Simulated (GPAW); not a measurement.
# Near-edge structure at the Se K edge of HgSe (F-43m), part 3 of 3

How does the Se K edge of HgSe (F-43m) move when the bonds are compressed or stretched?

GPAW 26.7.0; X-ray absorption from dipole matrix elements to empty bands, plane-wave PAW LDA.

So far. Step 4 (Spectrum with XCH, Se atom 2): The energy difference (zero at 12671 eV) isn't read as a photon energy: for so heavy an absorber the terms left out (the hole's spin, the functional's error) amount to tens of eV or more. Step 6 (Spectrum with XCH, Se atom 2): The scaled spectrum changes by 2 % r.m.s. The highest intensity below 24 eV stays at 5.2 eV.

### Step 8. Spectrum with XCH, Se atom 2

Shorter bonds are expected to push antibonding states and scattering resonances up, and longer ones down; the cell is scaled to test that.

Changed against the first core-hole run: volume scale from 1 to 1.06.

File xas.py:

```python
import numpy as np
from ase import Atoms
from ase.parallel import parprint, paropen
from gpaw import GPAW, PW, FermiDirac, Mixer, MixerDif, setup_paths
from gpaw.test import gen
setup_paths.insert(0, '.')
gen('Se', name='fch1s', xcname='LDA', corehole=(1, 0, 1), write_xml=True)
from gpaw.mpi import world
world.barrier()

atoms = Atoms('Hg4Se4',
    cell=[[0, -6.19720673, 0],
     [-6.19720673, 0, 0],
     [0, 0, -6.19720673]],
    scaled_positions=[[0, 0, 0],
     [0.5, 0, 0.5],
     [0, 0.5, 0.5],
     [0.5, 0.5, 0],
     [0.25, 0.25, 0.25],
     [0.75, 0.25, 0.75],
     [0.25, 0.75, 0.75],
     [0.75, 0.75, 0.25]],
    pbc=True)
atoms.calc = calc = GPAW(legacy_gpaw=True, mode=PW(430), xc='LDA', setups={4: 'fch1s'},
    kpts={'size': (3, 3, 3), 'gamma': True}, occupations=FermiDirac(0.1),
    charge=-1, mixer=Mixer(0.1, 5, 50), maxiter=150,
    convergence={'density': 0.0001}, txt='scf.txt')
energy = atoms.get_potential_energy() + calc.get_reference_energy()
ef = calc.get_fermi_level()
out = dict(energy=energy, fermi=ef, forces=atoms.get_forces().tolist())
parprint(f'all-electron energy {energy:.4f} eV, Fermi level {ef:.4f} eV')
ev = np.array([[calc.get_eigenvalues(k, s) for k in range(len(calc.get_ibz_k_points()))] for s in range(calc.get_number_of_spins())])
out['homo'], out['lumo'], out['counts'] = ev[ev < ef].max(), ev[ev > ef].min(), sorted(set((ev < ef).sum((0, 2)).tolist()))
out['filled'] = (ev[:, 0] < ef).sum(1).tolist()

from ase.units import Ha
from gpaw.xas import dipole_matrix_elements
nb = int(calc.get_number_of_electrons() / 2) + 144
top, nb = nb, nb + 8 + nb // 12
nscf = calc.fixed_density(kpts={'size': (3, 3, 3), 'gamma': True}, nbands=nb,
    convergence={'bands': top, 'eigenstates': 1e-5}, maxiter=60, txt='nscf.txt')
cell = atoms.cell.array
ops = [cell.T @ U.T @ np.linalg.inv(cell.T) for U in nscf.wfs.kd.symmetry.op_scc]
E = np.arange(-6, 34, 0.1)
fwhm = np.interp(E, [4, 25], [2.33, 3.5])
Y, X, zero, highest = 0, 0, 1e9, 1e9
for spin in range(nscf.get_number_of_spins()):
    wfs = nscf.wfs
    A = dipole_matrix_elements(wfs.setups[4])
    eps = np.zeros((wfs.kd.nibzkpts, nb))
    d = np.zeros((3, A.shape[1], wfs.kd.nibzkpts, nb), complex)
    for kpt in wfs.kpt_u:
        if kpt.s == spin and 4 in kpt.P_ani:
            eps[kpt.k] = kpt.eps_n * Ha
            d[:, :, kpt.k] = (kpt.weight * wfs.nspins / 2) ** 0.5 * np.inner(A, kpt.P_ani[4])
    world.sum(eps)
    world.sum(d)
    T = np.einsum('amkn,bmkn->abkn', d, d.conj()).real
    T = sum(np.einsum('ai,ijkn,bj->abkn', R, T, R) for R in ops) / len(ops)
    empty = eps > ef
    zero, highest = min(zero, eps[empty].min()), min(highest, eps[:, top - 1].min())
    lines = [(eps, T, empty)] if spin == 0 else lines + [(eps, T, empty)]
for eps, T, empty in lines:
    f = np.einsum('aakn->akn', T).reshape(3, -1)
    x = eps.ravel() - zero
    w = np.interp(x, E, fwhm) / 2.35482
    g = np.exp(-0.5 * ((E[:, None] - x) / w) ** 2) / (w * (2 * np.pi) ** 0.5)
    Y = Y + (f * empty.ravel()) @ g.T
    X = X + (f * ~empty.ravel()) @ g.T
out.update(E=E.round(2).tolist(), xas=Y.tolist(), xes=X.tolist(), zero=zero, valid=highest - zero, nk=len(eps), nb=nb)
for i in range(0, len(E), 10):
    parprint(f'{E[i]:7.2f}', *(f'{v:10.3e}' for v in Y[:, i]))
import json
with paropen('out.json', 'w') as f:
    json.dump(out, f)
```

On the command line:

```sh
> OMP_NUM_THREADS=1 mpirun -n 2 gpaw python xas.py
```

Numbers of over 12 decimals in the logs are rounded to 6 here.

The log of the run:

```text
Input parameters:
  charge: -1
  convergence: {density: 0.0001}
  kpts: {gamma: True,
         size: (3, 3, 3)}
  maxiter: 150
  mixer: {backend: pulay,
          beta: 0.1,
          method: separate,
          nmaxold: 5,
          weight: 50}
  mode: {ecut: 430.0,
         name: pw}
  occupations: {fixmagmom: False,
                name: fermi-dirac,
                width: 0.1}
  setups: {4: fch1s}

Initialize ...

[...]
*p    :     0.350513
*d    :     0.000000
--------------------------------

Diagonalizing with gridspacing h=0.050

state   all-electron     PAW
-------------------------------
4s:      -1.105925    -1.106630
4p:      -0.649487    -0.650084
*d:                   -0.134651
*f:                   -0.017877
-------------------------------
all-electron energy -2382882.4040 eV, Fermi level 4.5196 eV
[...]
32.00  8.277e-08  8.277e-08  8.277e-08
  33.00  8.385e-08  8.385e-08  8.385e-08
[key lines of the parts left out:]
Converged after 15 iterations.
Dipole moment: (0.140766, 0.140766, 0.140766) |e|*Ang
Free energy:    -35.085535
Fermi level: 4.51959
```

Elapsed: 81 s, on 2 MPI ranks of Arm Neoverse V2, shared host; peak memory 0.37 GiB; 2.7 min of CPU time.

```csv
E (eV),first run,this run
-2.0,0.05,0.05
-1.0,0.31,0.31
0.0,0.91,0.93
1.0,1.39,1.40
2.0,1.26,1.20
3.0,1.11,1.04
4.0,1.33,1.32
5.0,1.57,1.57
6.0,1.47,1.46
7.0,1.07,1.07
8.0,0.76,0.74
9.0,0.58,0.54
10.0,0.52,0.51
11.0,0.65,0.71
12.0,0.93,1.01
13.0,1.18,1.21
14.0,1.19,1.15
15.0,0.99,0.94
16.0,0.82,0.82
17.0,0.78,0.79
18.0,0.74,0.75
19.0,0.72,0.77
20.0,0.82,0.93
21.0,1.01,1.09
22.0,1.11,1.10
23.0,1.06,1.02
24.0,0.98,0.97
25.0,0.97,0.99
26.0,1.00,1.06
27.0,1.07,1.18
28.0,1.18,1.27
29.0,1.25,1.22
30.0,1.18,1.06
31.0,1.02,0.96
32.0,0.93,0.97
```

Against the first run the r.m.s. difference is 5 %. The highest intensity below 24 eV stays at 5.2 eV.

The photon energy of the zero moves by -0.23 eV.

### Step 9. Reference energy of the supercell

The cell changes for the next run, so it gets a reference energy of its own.

The cell differs from the one that the last finished run ended in (a 6.197 → 6.255 Å, b 6.197 → 6.255 Å, c 6.197 → 6.255 Å).

File scf.py:

```python
import numpy as np
from ase import Atoms
from ase.parallel import parprint, paropen
from gpaw import GPAW, PW, FermiDirac, Mixer, MixerDif, setup_paths
from gpaw.test import gen
setup_paths.insert(0, '.')
gen('Se', name='nch1s', xcname='LDA', corehole=(1, 0, 0), write_xml=True)
from gpaw.mpi import world
world.barrier()

atoms = Atoms('Hg4Se4',
    cell=[[0, -6.25512791, 0],
     [-6.25512791, 0, 0],
     [0, 0, -6.25512791]],
    scaled_positions=[[0, 0, 0],
     [0.5, 0, 0.5],
     [0, 0.5, 0.5],
     [0.5, 0.5, 0],
     [0.25, 0.25, 0.25],
     [0.75, 0.25, 0.75],
     [0.25, 0.75, 0.75],
     [0.75, 0.75, 0.25]],
    pbc=True)
atoms.calc = calc = GPAW(legacy_gpaw=True, mode=PW(430), xc='LDA', setups={4: 'nch1s'},
    kpts={'size': (3, 3, 3), 'gamma': True}, occupations=FermiDirac(0.1),
    charge=0, mixer=Mixer(0.1, 5, 50), maxiter=150,
    convergence={'density': 0.0001}, txt='scf.txt')
energy = atoms.get_potential_energy() + calc.get_reference_energy()
ef = calc.get_fermi_level()
out = dict(energy=energy, fermi=ef, forces=atoms.get_forces().tolist())
parprint(f'all-electron energy {energy:.4f} eV, Fermi level {ef:.4f} eV')
ev = np.array([[calc.get_eigenvalues(k, s) for k in range(len(calc.get_ibz_k_points()))] for s in range(calc.get_number_of_spins())])
out['homo'], out['lumo'], out['counts'] = ev[ev < ef].max(), ev[ev > ef].min(), sorted(set((ev < ef).sum((0, 2)).tolist()))
out['filled'] = (ev[:, 0] < ef).sum(1).tolist()
import json
with paropen('out.json', 'w') as f:
    json.dump(out, f)
```

On the command line:

```sh
> OMP_NUM_THREADS=1 mpirun -n 2 gpaw python scf.py
```

The log of the run:

```text
Input parameters:
  convergence: {density: 0.0001}
  kpts: {gamma: True,
         size: (3, 3, 3)}
  maxiter: 150
  mixer: {backend: pulay,
          beta: 0.1,
          method: separate,
          nmaxold: 5,
          weight: 50}
  mode: {ecut: 430.0,
         name: pw}
  occupations: {fixmagmom: False,
                name: fermi-dirac,
                width: 0.1}
  setups: {4: nch1s}

Initialize ...

[...]
4s(2) :    -0.642093     1.095786
*s    :     0.357907
4p(4) :    -0.244602     1.027373
*p    :     0.755398
*d    :     0.000000
--------------------------------

Diagonalizing with gridspacing h=0.050

state   all-electron     PAW
-------------------------------
4s:      -0.642093    -0.642657
4p:      -0.244602    -0.244988
*d:                    0.040490
*f:                    0.073581
-------------------------------
all-electron energy -2395553.3346 eV, Fermi level 3.2217 eV
[key lines of the parts left out:]
Converged after 16 iterations.
Dipole moment: (0.000001, 0.000001, 0.000001) |e|*Ang
Free energy:    -24.805624
Fermi level: 3.22165
```

It took 21 s on 2 MPI ranks; peak memory 0.25 GiB.

Reference energy: -2395553.335 eV with the cores included.

### Step 10. Spectrum with XCH, Se atom 2

Shorter bonds are expected to push antibonding states and scattering resonances up, and longer ones down; the cell is scaled to test that.

Changed against the first core-hole run: volume scale from 1 to 1.09.

Changes to xas.py since step 8:

```diff
@@ -11,5 +11,5 @@
 atoms = Atoms('Hg4Se4',
-    cell=[[0, -6.19720673, 0],
-     [-6.19720673, 0, 0],
-     [0, 0, -6.19720673]],
+    cell=[[0, -6.25512791, 0],
+     [-6.25512791, 0, 0],
+     [0, 0, -6.25512791]],
     scaled_positions=[[0, 0, 0],
@@ -37,3 +37,3 @@
 from gpaw.xas import dipole_matrix_elements
-nb = int(calc.get_number_of_electrons() / 2) + 144
+nb = int(calc.get_number_of_electrons() / 2) + 148
 top, nb = nb, nb + 8 + nb // 12
```

On the command line:

```sh
> OMP_NUM_THREADS=1 mpirun -n 2 gpaw python xas.py
```

The log of the run:

```text
Input parameters:
  charge: -1
  convergence: {density: 0.0001}
  kpts: {gamma: True,
         size: (3, 3, 3)}
  maxiter: 150
  mixer: {backend: pulay,
          beta: 0.1,
          method: separate,
          nmaxold: 5,
          weight: 50}
  mode: {ecut: 430.0,
         name: pw}
  occupations: {fixmagmom: False,
                name: fermi-dirac,
                width: 0.1}
  setups: {4: fch1s}

Initialize ...

[...]
*p    :     0.350513
*d    :     0.000000
--------------------------------

Diagonalizing with gridspacing h=0.050

state   all-electron     PAW
-------------------------------
4s:      -1.105925    -1.106630
4p:      -0.649487    -0.650084
*d:                   -0.134651
*f:                   -0.017877
-------------------------------
all-electron energy -2382882.3658 eV, Fermi level 4.1751 eV
[...]
32.00  8.435e-08  8.435e-08  8.435e-08
  33.00  8.354e-08  8.354e-08  8.354e-08
[key lines of the parts left out:]
Converged after 16 iterations.
Dipole moment: (0.139850, 0.139850, 0.139850) |e|*Ang
Free energy:    -35.049097
Fermi level: 4.17515
```

Wall time 86 s (2 MPI ranks); peak memory 0.38 GiB; 2.9 min of CPU time.

```csv
E (eV),first run,this run
-2.0,0.05,0.05
-1.0,0.31,0.32
0.0,0.91,0.94
1.0,1.39,1.40
2.0,1.26,1.16
3.0,1.11,1.01
4.0,1.33,1.31
5.0,1.57,1.57
6.0,1.47,1.46
7.0,1.07,1.07
8.0,0.76,0.73
9.0,0.58,0.53
10.0,0.52,0.52
11.0,0.65,0.74
12.0,0.93,1.04
13.0,1.18,1.21
14.0,1.19,1.12
15.0,0.99,0.92
16.0,0.82,0.83
17.0,0.78,0.79
18.0,0.74,0.76
19.0,0.72,0.81
20.0,0.82,0.98
21.0,1.01,1.11
22.0,1.11,1.09
23.0,1.06,1.00
24.0,0.98,0.97
25.0,0.97,1.01
26.0,1.00,1.10
27.0,1.07,1.23
28.0,1.18,1.29
29.0,1.25,1.17
30.0,1.18,1.02
31.0,1.02,0.97
32.0,0.93,0.99
```

The scaled spectrum changes by 7 % r.m.s. The highest intensity below 24 eV stays at 5.2 eV.

The photon energy of the zero moves by -0.34 eV.

### Step 11. The volumes side by side

```csv
volume,nearest distance (Å),shift of the zero (eV),maximum 1 (eV above own zero),maximum 2 (eV above own zero),maximum 3 (eV above own zero),maximum 4 (eV above own zero)
1,2.632,+0.00,1.2,5.2,13.6,29.0
1.03,2.658,-0.12,1.2,5.2,13.4,28.6
1.06,2.683,-0.23,1.2,5.2,13.2,28.2
1.09,2.709,-0.34,1.2,5.2,13.2,27.8
```

The curves, each shifted by its zero's change so that they share one photon-energy axis, counted from the zero at V × 1:

```csv
E (eV),V × 1,V × 1.03,V × 1.06,V × 1.09
-2.0,0.05,0.06,0.08,0.10
-1.0,0.31,0.37,0.43,0.50
0.0,0.91,1.00,1.09,1.16
1.0,1.39,1.41,1.40,1.38
2.0,1.26,1.19,1.12,1.05
3.0,1.11,1.09,1.08,1.08
4.0,1.33,1.36,1.40,1.43
5.0,1.57,1.58,1.58,1.58
6.0,1.47,1.43,1.39,1.34
7.0,1.07,1.03,0.98,0.94
8.0,0.76,0.73,0.69,0.65
9.0,0.58,0.55,0.52,0.50
10.0,0.52,0.52,0.54,0.57
11.0,0.65,0.71,0.77,0.84
12.0,0.93,1.01,1.07,1.12
13.0,1.18,1.21,1.22,1.21
14.0,1.19,1.15,1.10,1.05
15.0,0.99,0.94,0.90,0.87
16.0,0.82,0.81,0.81,0.81
17.0,0.78,0.78,0.78,0.78
18.0,0.74,0.74,0.75,0.76
19.0,0.72,0.75,0.80,0.86
20.0,0.82,0.90,0.97,1.03
21.0,1.01,1.07,1.11,1.12
22.0,1.11,1.11,1.09,1.06
23.0,1.06,1.03,1.00,0.98
24.0,0.98,0.97,0.97,0.98
25.0,0.97,0.98,1.00,1.04
26.0,1.00,1.03,1.08,1.15
27.0,1.07,1.13,1.21,1.27
28.0,1.18,1.25,1.28,1.26
29.0,1.25,1.24,1.19,1.12
30.0,1.18,1.10,1.03,0.99
31.0,1.02,0.97,0.96,0.98
32.0,0.93,0.95,0.98,1.00
```

### Step 12. What came out

- absorber and edge: Se K, atom 2 of the ground-state input (counted from 1)
- surroundings: 4 Hg at 2.63 Å (tetrahedral, site symmetry -43m)
- highest intensity below 24 eV: 5.2 eV above the zero, height 1.58

**Reading.** From V × 1 to V × 1.09 the nearest distance grows by 0.077 Å and the zero moves by -0.34 eV. Above their own zero, the maxima move from 1.2 to 1.2 eV, from 5.2 to 5.2 eV, from 13.6 to 13.2 eV and from 29.0 to 27.8 eV. The one highest in energy moves most, in the direction that the rule ΔE·R² ≈ constant for scattering resonances gives. The Se K edge of atom 2, with 4 Hg at 2.63 Å (tetrahedral, site symmetry -43m), has its highest intensity of the first 24 eV at 5.2 eV above the zero, 1.6 times the mean level of the first 20 eV (Gaussian full width 2.33 eV up to 4 eV, rising linearly to 3.5 eV at 25 eV). The script folds with a Gaussian, whereas the core hole's own line is a Lorentzian, so the onset is too steep and the first peak too high. The unit cell's mesh shows no gap over 0.35 eV. That is right for a metallic compound; for a small-gap or correlated insulator it would be the fault of the functional or of the assumed magnetic order, and the hole would be screened too well. The holes are only 6.1 Å apart, so the shape is probably not converged with cell size; no larger cell was run here. The mesh is coarse (0.34 Å⁻¹ between points), so small maxima may be mesh ripples. Lifetime broadening is put in by hand, and intensities beyond about 20 eV depend on it and on the partial waves. The structure is a published determination, not relaxed.

[Banner, clock and machine lines of the logs are left out without a mark of their own.]

[Logs are printed without paths, hosts, clocks, repeated set-up lines and the standing remarks that a program may print on its own settings, such as how far it seeks lower states.]

[Hosts, paths, dates, database ids (printed as entryN), source tags and the programs' standing remarks are cut or masked in the printed files.]

[Lists of maxima count a maximum above −3 eV only where it reaches 4 % of the highest in the window and stands out from its surroundings by 2 % of it (1.5 % where it reaches 55 %); shoulders and weaker maxima are passed over, and of the rest the first, up to two pre-edge ones and the few strongest are named.]
